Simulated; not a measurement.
**Te_O in SrO (Fm-3m): charge-transition levels and formation energies**

Charge states of Te_O in SrO (Fm-3m), set against the band edges. Model: a cell of 54 host atoms with 1 O taken out and 1 Te put in.

Method: place-levels on r2SCAN runs: charge-transition levels and formation energies with image-charge correction and potential alignment at the atomic sites; PAW set soft_1.

## (1) Starting point

The cell holds 54 atoms: 27 Sr, 26 O and 1 Te. Cell: a = 10.947 Å, b = 10.947 Å, c = 10.947 Å, α = 60.0°, β = 60.0°, γ = 60.0°. It derives from SrO (space group Fm-3m). Nearest the centre at fractional (0.667, 0.667, 0.333): Te52 at 0.00 Å, Sr27 at 2.58 Å, Sr33 at 2.58 Å, Sr31 at 2.58 Å, Sr43 at 2.58 Å, Sr45 at 2.58 Å, Sr49 at 2.58 Å, O46 at 3.65 Å.

As a file:

```xyz
54
Lattice="0.0000 7.7404 7.7404 7.7404 0.0000 7.7404 7.7404 7.7404 0.0000" Properties=species:S:1:pos:R:3 pbc="T T T"
Sr    2.5801    2.5801    2.5801
O     0.0000    0.0000    0.0000
Sr    5.1603    5.1603    2.5801
O     2.5801    2.5801    0.0000
Sr    7.7404    7.7404    2.5801
O     5.1603    5.1603    0.0000
Sr    5.1603    2.5801    5.1603
O     2.5801    0.0000    2.5801
Sr    7.7404    5.1603    5.1603
O     5.1603    2.5801    2.5801
Sr   10.3205    7.7404    5.1603
O     7.7404    5.1603    2.5801
Sr    7.7404    2.5801    7.7404
O     5.1603    0.0000    5.1603
Sr   10.3205    5.1603    7.7404
O     7.7404    2.5801    5.1603
Sr   12.9007    7.7404    7.7404
O    10.3205    5.1603    5.1603
Sr    2.5801    5.1603    5.1603
O     0.0000    2.5801    2.5801
Sr    5.1603    7.7404    5.1603
O     2.5801    5.1603    2.5801
Sr    7.7404   10.3205    5.1603
O     5.1603    7.7404    2.5801
Sr    5.1603    5.1603    7.7404
O     2.5801    2.5801    5.1603
Sr    7.7404    7.7404    7.7404
O     5.1603    5.1603    5.1603
Sr   10.3205   10.3205    7.7404
O     7.7404    7.7404    5.1603
Sr    7.7404    5.1603   10.3205
O     5.1603    2.5801    7.7404
Sr   10.3205    7.7404   10.3205
O     7.7404    5.1603    7.7404
Sr   12.9007   10.3205   10.3205
O    10.3205    7.7404    7.7404
Sr    2.5801    7.7404    7.7404
O     0.0000    5.1603    5.1603
Sr    5.1603   10.3205    7.7404
O     2.5801    7.7404    5.1603
Sr    7.7404   12.9007    7.7404
O     5.1603   10.3205    5.1603
Sr    5.1603    7.7404   10.3205
O     2.5801    5.1603    7.7404
Sr    7.7404   10.3205   10.3205
O     5.1603    7.7404    7.7404
Sr   10.3205   12.9007   10.3205
O     7.7404   10.3205    7.7404
Sr    7.7404    7.7404   12.9007
O     5.1603    5.1603   10.3205
Sr   10.3205   10.3205   12.9007
Te    7.7404    7.7404   10.3205
Sr   12.9007   12.9007   12.9007
O    10.3205   10.3205   10.3205
```

Known beforehand: the electronic dielectric constant, 3.86, and the static one, 21.43, computed on the host (DFPT, PBEsol, on the r2SCAN cell), and a cell off the functional's own equilibrium shifts the ionic part.

The cell's shortest repeat is 10.9 Å.

## (2) What was run first

A transition level is the Fermi level at which two charge states cost the same, so each charge needs its own total energy, at its own relaxed structure.

Each atom starts 0.05 Å or so off its site in a random direction: a symmetric start keeps its symmetry, and would miss off-centre moves and Jahn–Teller distortions. Forces are taken at one point at (¼, ¼, ¼). The cell holds 1 electron more than the neutral one, with a uniform background that keeps it neutral on the whole. The electron count is odd, so at least one spin is unpaired; this run locks the moment at 1 μB.

The sampling was tested on the host first: at the k-points planned (1x1x1 shifted 0.25 0.25 0.25) its energy lies 0.003 eV an atom from the dense-mesh value, under the bound of 0.02 eV set for this test; that bounds the host's error, not the defect's.

One state's input; the others differ in charge, spin, start and seed, and in occupations where the table says so.

The input, qm1_M1.relax/input.yaml:

```yaml
crystal:
  lattice:
    - [0.0, 2.58013597, 2.58013597]
    - [2.58013597, 0.0, 2.58013597]
    - [2.58013597, 2.58013597, 0.0]
  atoms:
    - { symbol: Sr, position: [0.5, 0.5, 0.5] }
    - { symbol: O, position: [0.0, 0.0, 0.0] }
  supercell: [3, 3, 3]
  defects: [{ substitution: { at: 51, symbol: Te } }]
total_charge: -1
basis:
  ecutwfc: 500
  xc_grid: 2
hamiltonian:
  xc: r2scan
  pseudopotentials: { kind: paw, paw: { folder: soft_1 } }
kpoints:
  mp_grid: { grid: [1, 1, 1], shift: [0.25, 0.25, 0.25] }
magnetization:
  spin_polarized: true
  initial_magnetization: 1
  spin_locking: { lock_magnetization: hard }
scf:
  occupations: { method: fixed }
  max_iter: 100
output:
  forces: true
  charged_corrections: { epsilon: 3.86, static_epsilon: 21.43 }
relax:
  f_tol: 0.02
  max_steps: 80
  random_displacement: { amplitude: 0.05, seed: 2691 }
checkpoint:
  write: "../qm1_M1.relax.run"
  compress: false
  write_wavefunctions: true
  write_every: 100000
```

Command:

```
> dft run input.yaml --threads 4 --pin off --max-ram 15073MiB --backend cpu --events-out ev --progress --plain --runs-dir out
```

Defect states can disperse in a cell of this size, so the energy is taken again at a 2×2×2 shifted mesh, on the relaxed structure.

The run of this state that the levels use, under r2SCAN:

The input, qm1_M1.point/input.yaml:

```yaml
crystal:
  checkpoint: "../qm1_M1.relax.run"
  host: checkpoint
total_charge: -1
basis:
  ecutwfc: 500
  xc_grid: 2
hamiltonian:
  xc: r2scan
  pseudopotentials: { kind: paw, paw: { folder: soft_1 } }
kpoints:
  mp_grid: { grid: [2, 2, 2], shift: [0.5, 0.5, 0.5] }
magnetization:
  spin_polarized: true
  initial_magnetization: 1
  spin_locking: { lock_magnetization: hard }
scf:
  occupations: { method: fermi_dirac, width: 0.01 }
  max_iter: 100
output:
  forces: true
  eigenvalues: true
  charged_corrections:
    epsilon: 3.86
    static_epsilon: 21.43
    defect_position: [0.666667, 0.666667, 0.333333]
  eigenstates: { localisation: true }
  populations: true
  efg: {}
  band_densities: [{ bands: [v1, v1] }, { bands: [c1, c1] }]
  write_density: true
  write_potential: true
  volumetric_format: npy
  elf: true
checkpoint:
  read: "../qm1_M1.relax.run"
  write: "../qm1_M1.point.run"
  compress: false
  write_wavefunctions: false
  write_every: 100000
```

Relaxations under r2SCAN at one point at (¼, ¼, ¼); times on 4 threads of Arm Neoverse V1, shared host:

| charge | moment (μB) | occupations | outcome | steps | largest displacement against the far atoms (Å) | time |
| --- | --- | --- | --- | --- | --- | --- |
| −1 | 1 | fixed | converged | 6 | 0.30 | 5.7 min |
| 0 | 0 | fixed | converged | 6 | 0.30 | 2.1 min |
| +1 | 1 | fixed | converged | 7 | 0.32 | 9.3 min |

Single points under r2SCAN at a 2×2×2 shifted mesh; times on 4 threads of Arm Neoverse V1, shared host:

| charge | moment (μB) | occupations | outcome | time |
| --- | --- | --- | --- | --- |
| −1 | 1 | fermi-dirac | converged | 6.5 min |
| 0 | 0 | fermi-dirac | converged | 2.3 min |
| +1 | 1 | fermi-dirac | converged | 8 min |

Distances (Å) from Te52 to the nearest atoms after relaxation with r2SCAN:

| charge | moment (μB) | 1. | 2. | 3. | 4. | 5. | 6. |
| --- | --- | --- | --- | --- | --- | --- | --- |
| −1 | 1 | Sr 2.88 | Sr 2.88 | Sr 2.88 | Sr 2.88 | Sr 2.88 | Sr 2.88 |
| 0 | 0 | Sr 2.87 | Sr 2.87 | Sr 2.87 | Sr 2.88 | Sr 2.88 | Sr 2.88 |
| +1 | 1 | Sr 2.89 | Sr 2.90 | Sr 2.90 | Sr 2.90 | Sr 2.90 | Sr 2.90 |

## (3) place-levels, r2SCAN

A charged cell interacts with its images and the background, and its potential has another zero than the host's. place-levels removes the first by a point-charge model, screened by the static dielectric constant since the ions have relaxed around the charge, and the second by comparing potentials at atoms far from the defect.

The host is a run of the defect-free crystal in the same cutoffs, grids and k-points, so that basis and sampling errors cancel in part in the differences. Its band edges come from a run of the primitive cell that searches the zone for them. Chemical potentials are energies per atom of O (O2 molecule) and Te (trigonal tellurium), run with the same functional and cutoff.

The input, levels.point.yaml:

```yaml
host:
  run: host.point.run
  levels_from: { run: edges.point.run }
states: [qm1_M1.point.run, q0.point.run, qp1_M1.point.run]
geometry_from:
  qm1_M1.point.run: qm1_M1.relax.run
  q0.point.run: q0.relax.run
  qp1_M1.point.run: qp1_M1.relax.run
chemical_potentials:
  O:
    energy: -565.989614
    dataset: <sha256 of the dataset>
  Te:
    energy: -6994.903559
    dataset: <sha256 of the dataset>
epsilon: 3.86
static_epsilon: 21.43
vertical:
  - { from: qm1_M1.point.run, to: qm1_M1.point_neutral.run }
  - { from: qp1_M1.point.run, to: qp1_M1.point_neutral.run }
```

Command:

```
> dft place-levels levels.point.yaml -- --threads 4 --pin off --max-ram 15073MiB
```

Numbers of over 12 decimals in the logs are rounded to 6 here.

The program printed:

```text
[... repeated set-up lines and file paths are left out, and long positions are rounded to six places ...]
(+1/0) 0.303 eV above the valence edge, 3.496 eV under the conduction edge
(0/-1) 3.836 eV above the valence edge (+3.995 eV without the band-filling correction), in the conduction band
formation energy of charge +1: +6.182 eV with the Fermi level at the valence edge
formation energy of charge 0: +6.486 eV with the Fermi level at the valence edge
formation energy of charge -1: +10.322 eV with the Fermi level at the valence edge
vertical -1 to 0: no energy, since no alignment is typed
  the change from vertical[0].from (qm1_M1.point.run) to vertical[0].to (qm1_M1.point_neutral.run): by its potential at epsilon 3.86 it stands at 0.664 0.668 0.335, with an rms radius of about 7.1 Å (4.1 4.1 4.1 Å across the planes of the cell's vectors); [...]
vertical +1 to 0: no energy, since no alignment is typed
  the change from vertical[1].from (qp1_M1.point.run) to vertical[1].to (qp1_M1.point_neutral.run): by its potential at epsilon 3.86 it stands at 0.667 0.667 0.333, with an rms radius of about 3.1 Å (1.9 1.3 2.1 Å across the planes of the cell's vectors); [...]
  edges by r2scan of host.levels_from (edges.point.run), its mesh sampled to repeats of 32.84 Å (the valence edge +0.086 eV and the conduction edge -0.223 eV from those of the host's own run), gap 3.799 eV; the host is sampled to repeats of 21.89 Å
  the defect's cells are sampled to repeats of 21.89 Å, like sampling
  charge +1: -117861.1944 eV with its correction of +0.490 eV, at epsilon 21.43, aligned at sites: +0.3902 eV, mean over 21 atomic sites at or beyond 5.47 Å from the defect at [0.6667, 0.6667, 0.3333], with -0.000000 for the charge's moments and without [...]
  charge 0: +0.000 eV for its dipole among its images, +0.000 omitted
  charge -1: -117841.8647 eV with its correction of -0.305 eV, at epsilon 21.43, aligned at sites: +0.4044 eV, mean over 21 atomic sites at or beyond 5.47 Å from the defect at [0.6667, 0.6667, 0.3333], with +0.000000 for the charge's moments and without [...]
  states[0] (qm1_M1.point.run): levels filled in part (TS 0.002 eV): its energy is of no whole electron's
  of states[2] (qp1_M1.point.run): it parts from the run at its places by a charge that spreads by about 2.1 Å along one vector (1.5 Å or more is wide), by its potential at epsilon 3.86, taken for that of held ions (one typed too small widens it), where the [...]
  of states[1] (q0.point.run): its alignment with the host at atomic sites is doubtful: the cell is too small to show whether the defect's potential has decayed: take a larger one
  of states[0] (qm1_M1.point.run): it parts from the run at its places by a charge that spreads by about 4.1 Å along one vector (1.5 Å or more is wide), by its potential at epsilon 3.86, taken for that of held ions (one typed too small widens it), where the [...]
  vertical[0].from (qm1_M1.point.run): levels filled in part (TS 0.002 eV): its energy is of no whole electron's
  of vertical[0].from (qm1_M1.point.run): its moments are held at its close (magnetization.spin_locking), by a field of 0.069 eV a Bohr magneton, and its energy and levels are of the state that this holds: a run that lets them go can end lower; [...]
  of vertical[1].from (qp1_M1.point.run): stability_check_not_made; [...]
```

Elapsed: 0.42 s, on 4 threads of Arm Neoverse V1, shared host.

Levels between the charges placed, in eV above the valence top:

|  | gap (eV) | (+1/0) | (0/−1) |
| --- | --- | --- | --- |
| r2SCAN | 3.80 | 0.30 | 3.84 |

Corrections by state:

| charge | moment (μB) | image terms and alignment (eV) | band filling (eV) | ε used | over the lowest of its charge, as the program ranks them, band filling apart (eV) |
| --- | --- | --- | --- | --- | --- |
| +1 | 1.0 | 0.490 | - | 21.43 | 0.000 |
| 0 | 0.0 | 0.000 | - | - | 0.000 |
| −1 | 1.0 | -0.305 | -0.159 | 21.43 | 0.000 |

The charged structures listed were also run neutral, and place-levels reads from each pair, by the potential or the spins, how wide the charge is by which they differ; that can be the carrier of either run.

| charge | rms radius (Å) | spread where it is widest against the cell (Å) | wide from (Å) | reading |
| --- | --- | --- | --- | --- |
| +1 | 3.1 | 2.11 | 1.55 | wide |
| −1 | 7.1 | 4.09 | 1.55 | wide |

The neutral runs of these pairs need not share the spin of the lowest neutral state, and very wide values only mean spread over the cell.

From the program's caveats on the states, each cut to its opening words:

- charge +1 (1 μB): it parts from the run at its places by a charge that spreads by about 2.1 Å along one vector (1.5 Å or more is wide), by its potential at epsilon 3.86, taken [...]
- charge +1 (1 μB), 0, −1 (1 μB): its alignment with the host at atomic sites is doubtful: the cell is too small to show whether the defect's potential has decayed: take a larger one
- charge +1 (1 μB), −1 (1 μB): flagged: stability check not made
- charge −1 (1 μB): it parts from the run at its places by a charge that spreads by about 4.1 Å along one vector (1.5 Å or more is wide), by its potential at epsilon 3.86, taken [...]
- charge −1 (1 μB): a band-filling correction moves a carrier to the host's band edge, which changes its energy by -0.159 eV
- charge −1 (1 μB): its moments are held at its close (magnetization.spin_locking), by a field of 0.069 eV a Bohr magneton, and its energy and levels are of the state that this [...]

The host's formation energy from the elements is -2.976 eV per atom; it sets how far the chemical potentials can move.

Limit set by the element alone; other compounds of these elements are not counted. Chemical potentials from the elements' reference states: O 0.00 eV, Sr -5.95 eV, Te 0.00 eV. Formation energies (O-rich), with the Fermi level at the valence top and at the conduction bottom (gap 3.80 eV):

| charge | at valence top (eV) | at conduction bottom (eV) | correction included (eV) |
| --- | --- | --- | --- |
| +1 | 6.18 | 9.98 | 0.49 |
| 0 | 6.49 | 6.49 | 0.00 |
| −1 | 10.32 | 6.52 | -0.46 |

```csv
Fermi level (eV),lowest formation energy (eV)
0.00,6.18
0.35,6.49
0.69,6.49
1.04,6.49
1.38,6.49
1.73,6.49
2.07,6.49
2.42,6.49
2.76,6.49
3.11,6.49
3.45,6.49
3.80,6.49
```

Limit set by the element alone; other compounds of these elements are not counted. Chemical potentials from the elements' reference states: Sr 0.00 eV, O -5.95 eV, Te 0.00 eV. Formation energies (Sr-rich), with the Fermi level at the valence top and at the conduction bottom (gap 3.80 eV):

| charge | at valence top (eV) | at conduction bottom (eV) | correction included (eV) |
| --- | --- | --- | --- |
| +1 | 0.23 | 4.03 | 0.49 |
| 0 | 0.53 | 0.53 | 0.00 |
| −1 | 4.37 | 0.57 | -0.46 |

(Fermi level (eV), lowest formation energy (eV)): (0.00, 0.23), (0.35, 0.53), (0.69, 0.53), (1.04, 0.53), (1.38, 0.53), (1.73, 0.53), (2.07, 0.53), (2.42, 0.53), (2.76, 0.53), (3.11, 0.53), (3.45, 0.53), (3.80, 0.53)

## (4) Effect of the sampling

The relaxations' own energies give the levels at their sampling, for comparison.

The input, levels.relax_mesh.yaml:

```yaml
host:
  run: host.relax.run
  levels_from: { run: edges.relax.run }
states: [qm1_M1.relax.run, q0.relax.run, qp1_M1.relax.run]
chemical_potentials:
  O:
    energy: -565.989614
    dataset: <sha256 of the dataset>
  Te:
    energy: -6994.903559
    dataset: <sha256 of the dataset>
```

Command:

```
> dft place-levels levels.relax_mesh.yaml -- --threads 4 --pin off --max-ram 15073MiB
```

The program printed:

```text
(+1/0) 0.380 eV above the valence edge, 3.419 eV under the conduction edge
[...]
formation energy of charge +1: +6.155 eV with the Fermi level at the valence edge
formation energy of charge 0: +6.535 eV with the Fermi level at the valence edge
formation energy of charge -1: +10.380 eV with the Fermi level at the valence edge
  edges by r2scan of host.levels_from (edges.relax.run), its mesh sampled to repeats of 32.84 Å (the valence edge +0.075 eV and the conduction edge -0.477 eV from those of the host's own run), gap 3.799 eV; the host is sampled to repeats of 10.95 Å
[... the lines on each state left out ...]
```

Run time: 0.15 s. Hardware: 4 threads.

Levels between neighbouring charges, in eV above the valence top:

|  | gap (eV) | (+1/0) | (0/−1) |
| --- | --- | --- | --- |
| one point at (¼, ¼, ¼) | 3.80 | 0.38 | 3.84 |
| a 2×2×2 shifted mesh | 3.80 | 0.30 | 3.84 |

Going from one point at (¼, ¼, ¼) to a 2×2×2 shifted mesh moves the levels that carry no band-filling term by up to 0.08 eV and formation energies against the elements by up to 0.06 eV; band-filling terms, which differ between samplings, are in these energies.

## (5) Summary of results

- gap of the host: 3.80 eV (r2SCAN)
- level (plus 1/0): 0.30 eV above the valence top
- level (0/minus 1): 3.84 eV above the valence top, past the conduction bottom (3.99 eV above the valence top without the band-filling term)
- lowest of the charges placed, just above the valence top (0.02 eV): +1
- lowest of the charges placed, just below the conduction bottom (0.02 eV): 0
- lowest formation energy at mid-gap of the charges run, O-rich: 6.49 eV
- lowest formation energy at mid-gap of the charges run, Sr-rich: 0.53 eV

What this shows: Of the charges placed (−1, 0 and +1), the lowest changes at 0.30 eV (+1/0) above the valence top, in a gap of 3.80 eV. (+1/0) lies nearer to a band edge than the share of the finite-size correction in it (0.49 eV), and that correction holds for a localised charge alone. Charges above +1 were not placed, so these runs say nothing of levels that involve them. States placed: +1 at 1 μB; 0 at 0 μB; −1 at 1 μB. Other spin states or structures, where not listed, weren't placed. The program finds carriers beyond a band edge of the host and adds a band-filling term at charge −1 (-0.16 eV); steps to such a charge show no bound level, and a defect level inside a band would be read the same way. Te is taken at its element; compounds, which aren't counted here, bound the chemical potentials and would shift these formation energies. Going from one point at (¼, ¼, ¼) to a 2×2×2 shifted mesh moves the levels that carry no band-filling term by up to 0.08 eV and formation energies against the elements by up to 0.06 eV; band-filling terms, which differ between samplings, are in these energies. The program doubts the alignment of potentials for at least one state, a sign that the cell is small. Keep in mind: r2SCAN makes the gap too small and tends to spread out bound carriers; where a gas molecule sets a chemical potential or the host's formation energy, its binding is uncorrected; spin–orbit coupling, which can matter with heavy atoms, is left out.

[Logs are printed without paths, hosts, clocks, repeated set-up lines and the standing remarks that a program may print on its own settings, such as how far it seeks lower states.]

[Hosts, paths, dates, database ids (printed as entryN), source tags and the programs' standing remarks are cut or masked in the printed files.]

[Where a table of states has a column of steps, it counts the stored structures, which are thinned; the runs took as many ionic steps or more.]

[A defect's name tells the site on which it was built; relaxed atoms can leave that site.]

[For some hosts the program warned that the k-mesh of the response run may be too coarse for force constants and the static dielectric constant; such warnings are not shown here.]
